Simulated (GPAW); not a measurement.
# BN (Qingsongite): converging an optical spectrum

Aim: the local-field cutoff that the static response and the spectrum of BN (Qingsongite) need.

Calculated with GPAW 26.7.0; DFT, PBE, plane-wave PAW (GPAW data sets), scalar-relativistic, RPA, optical limit.

## Step 1: Starting point

The structure is cubic, space group F-43m (No. 216). The conventional cell has a = 3.615 Å, b = 3.615 Å, c = 3.615 Å, α = 90.00°, β = 90.00°, γ = 90.00°. Nearest to N lie 4 B at 1.57 Å. Nearest to B lie 4 N at 1.57 Å. Farther neighbours and most contacts between anions are not listed.

Coordinates:

```xyz
2
Lattice="0.0000 1.8075 1.8075 1.8075 0.0000 1.8075 1.8075 1.8075 0.0000" Properties=species:S:1:pos:R:3 pbc="T T T"
N     2.7113    2.7113    2.7113
B     0.0000    0.0000    0.0000
```

## Step 2: Spectrum

Transitions between filled and empty bands, summed over the zone, give the optical response, so mesh, band count and broadening shape it.

The size of the dielectric matrix is changed.

The input, df.py:

```python
from gpaw.response.df import DielectricFunction

df = DielectricFunction('full.gpw', frequencies={'type': 'nonlinear', 'domega0': 0.03, 'omega2': 8},
                        ecut=20,
                        eta=0.12,
                        nbands=14,
                        txt='df.txt')
for direction in ['x']:
    df.get_dielectric_function(xc='RPA', direction=direction, filename=f'df_{direction}.csv')
```

Started as:

```console
> OMP_NUM_THREADS=1 python df.py
```

Numbers of over 12 decimals in the logs are rounded to 6 here.

The log of the run:

```text
Using integrator: PointIntegrator
NonLinearFrequencyDescriptor(from 0.000 to 64.253 eV, 496 points)
Nonperiodic BCs:  [False False False]
Using integrator: PointIntegrator
NonLinearFrequencyDescriptor(from 0.000 to 64.253 eV, 496 points)
Nonperiodic BCs:  [False False False]

Calculating chi0 body with:
    Ground state adapter containing:
    Number of spins: 1
    Number of kpoints: 6859
    Number of irreducible kpoints: 220
    Number of completely occupied states: 4
    Number of partially occupied states: 4

    Linear response parametrization:
    q_c: [0.0, 0.0, 0.0]
[...]
Calculating chi0 optical extensions with:
    Ground state adapter containing:
    Number of spins: 1
    Number of kpoints: 6859
    Number of irreducible kpoints: 220
    Number of completely occupied states: 4
    Number of partially occupied states: 4

    Linear response parametrization:
    Number of frequency points: 496
    Planewave cutoff: 20.0
    Number of bands: 14
    Number of planewaves: 1
    Broadening (eta): 0.12
Integrating chi0 head and wings.

Symmetries of q_c:
    Direct symmetries (Uq -> q): 24
    Indirect symmetries (TUq -> q): 24
In total 48 allowed symmetries.

220 groups of equivalent kpoints. 96.792535% reduction.

Integral kind: spectral function wings
```

The job ended after 6.1 s (1 thread of Arm Neoverse N1, shared host; peak memory 0.2 GiB).

Values under the direct gap are tails of Lorentzian lines. Im ε, E ∥ x against photon energy; read off at these points:

```csv
photon energy (eV),"Im ε, E ∥ x"
0.250,0.00145
0.500,0.00290
0.750,0.00437
1.000,0.00587
1.250,0.00740
1.500,0.00897
1.750,0.0106
2.000,0.0123
2.250,0.0141
2.500,0.0159
2.750,0.0179
3.000,0.0200
3.250,0.0222
3.500,0.0246
3.750,0.0272
4.000,0.0300
4.250,0.0331
4.500,0.0365
4.750,0.0403
5.000,0.0445
5.250,0.0492
5.500,0.0545
5.750,0.0607
6.000,0.0678
6.250,0.0760
6.500,0.0858
6.750,0.0977
7.000,0.112
7.250,0.130
7.500,0.154
7.750,0.186
8.000,0.232
8.250,0.306
8.500,0.451
8.750,0.940
9.000,2.13
9.250,3.10
9.500,4.80
9.750,6.41
10.000,8.14
10.250,8.02
10.500,7.98
10.750,9.21
11.000,10.5
11.250,11.4
11.500,12.3
11.750,15.4
12.000,15.3
12.181,15.8
12.250,15.1
12.500,11.6
12.750,11.0
13.000,8.83
13.250,6.17
13.500,6.58
13.750,7.60
```

The Im ε, E ∥ x has its highest peak at 12.2 eV. 

## Step 3: Local-field cutoff

This series holds local fields. The dielectric matrix grows with this cutoff, and its cost grows faster.

Edit df.py of step 2 so:

```diff
@@ -3,3 +3,3 @@
 df = DielectricFunction('full.gpw', frequencies={'type': 'nonlinear', 'domega0': 0.03, 'omega2': 8},
-                        ecut=20,
+                        ecut=35,
                         eta=0.12,
```

The other runs of the series differ from it in this setting alone.

```csv
local-field cutoff,"electronic dielectric constant ε∞, mean over x, y and z (by symmetry where fewer were run)",against the last (%),main peak (eV),curve against the last (%),time,memory (GiB)
20 eV,4.7,+7.79,12.16,19.3,6.1 s,0.2
35 eV,4.53,+3.89,12.17,10.7,6.2 s,0.2
50 eV,4.517,+3.60,12.17,11.0,6.2 s,0.2
90 eV,4.517,+3.60,12.17,11.0,6.3 s,0.2
110 eV,4.462,+2.34,12.18,6.9,6.5 s,0.21
140 eV,4.367,+0.16,12.21,0.4,8 s,0.27
180 eV,4.367,+0.16,12.21,0.4,8 s,0.27
230 eV,4.36,+0.00,12.21,0.0,11 s,0.38
```

The curve's departure is the area between Im ε of a run and of the last, over the area under the last, as far as both reach. Times are for 1 thread of Arm Neoverse N1, shared host.

The runs together. The Im ε by photon energy; read off at these points:

```csv
photon energy (eV),20 eV,110 eV,230 eV
0.250,0.00145,0.00130,0.00124
0.500,0.00290,0.00262,0.00248
0.750,0.00437,0.00394,0.00373
1.000,0.00587,0.00529,0.00501
1.250,0.00740,0.00667,0.00631
1.500,0.00897,0.00808,0.00765
1.750,0.0106,0.00955,0.00904
2.000,0.0123,0.0111,0.0105
2.250,0.0141,0.0127,0.0120
2.500,0.0159,0.0143,0.0135
2.750,0.0179,0.0161,0.0152
3.000,0.0200,0.0180,0.0170
3.250,0.0222,0.0199,0.0188
3.500,0.0246,0.0221,0.0209
3.750,0.0272,0.0244,0.0230
4.000,0.0300,0.0269,0.0254
4.250,0.0331,0.0296,0.0279
4.500,0.0365,0.0327,0.0308
4.750,0.0403,0.0360,0.0339
5.000,0.0445,0.0397,0.0373
5.250,0.0492,0.0439,0.0412
5.500,0.0545,0.0486,0.0456
5.750,0.0607,0.0539,0.0506
6.000,0.0678,0.0601,0.0563
6.250,0.0760,0.0673,0.0630
6.500,0.0858,0.0759,0.0709
6.750,0.0977,0.0861,0.0803
7.000,0.112,0.0986,0.0918
7.250,0.130,0.114,0.106
7.500,0.154,0.135,0.125
7.750,0.186,0.162,0.150
8.000,0.232,0.201,0.185
8.250,0.306,0.263,0.242
8.500,0.451,0.386,0.354
8.750,0.940,0.797,0.727
9.000,2.13,1.80,1.64
9.250,3.10,2.60,2.34
9.500,4.80,4.01,3.63
9.750,6.41,5.31,4.77
10.000,8.14,6.89,6.24
10.250,8.02,6.75,6.09
10.500,7.98,6.84,6.19
10.750,9.21,7.67,6.85
11.000,10.5,8.93,8.01
11.250,11.4,9.70,8.73
11.500,12.3,10.4,9.29
11.750,15.4,13.3,11.9
12.000,15.3,13.7,12.7
12.181,15.8,14.6,13.8
12.250,15.1,14.2,13.7
12.500,11.6,11.2,11.1
12.750,11.0,10.6,10.6
13.000,8.83,9.06,9.35
13.250,6.17,6.14,6.21
13.500,6.58,6.29,6.23
13.750,7.60,7.37,7.39
```

From 140 eV on, the result stays within 1 % of the last run, at 76 % of its time. The whole curve is within 5 % from 140 eV on. The first run holds no local fields at all, since the cutoff lies under the shortest reciprocal vector.

## Step 4: Summary of results

- local-field cutoff: 140 eV (4.367, 8 s)

**Reading.** Settings that hold the static response within 1 %: local-field cutoff: 140 eV. The cheapest run is off by 7.8 %. For the whole curve within 5 %: local-field cutoff: 140 eV. The other settings weren't varied here. Convergence concerns the numerics only. Excitons and phonon-assisted transitions are missing; PBE gaps are as a rule too small, which pulls the onset down and ε∞ up. The sum runs over mesh points, so small or evenly spaced maxima can still be ripples of the mesh. The local-field cutoff is low, so local fields may not be converged.

[Machine, clock and banner lines and Python warnings are left out of the logs.]

[Logs are printed without paths, hosts, clocks, repeated set-up lines and the standing remarks that a program may print on its own settings, such as how far it seeks lower states.]

[Hosts, paths, dates, database ids (printed as entryN), source tags and the programs' standing remarks are cut or masked in the printed files.]
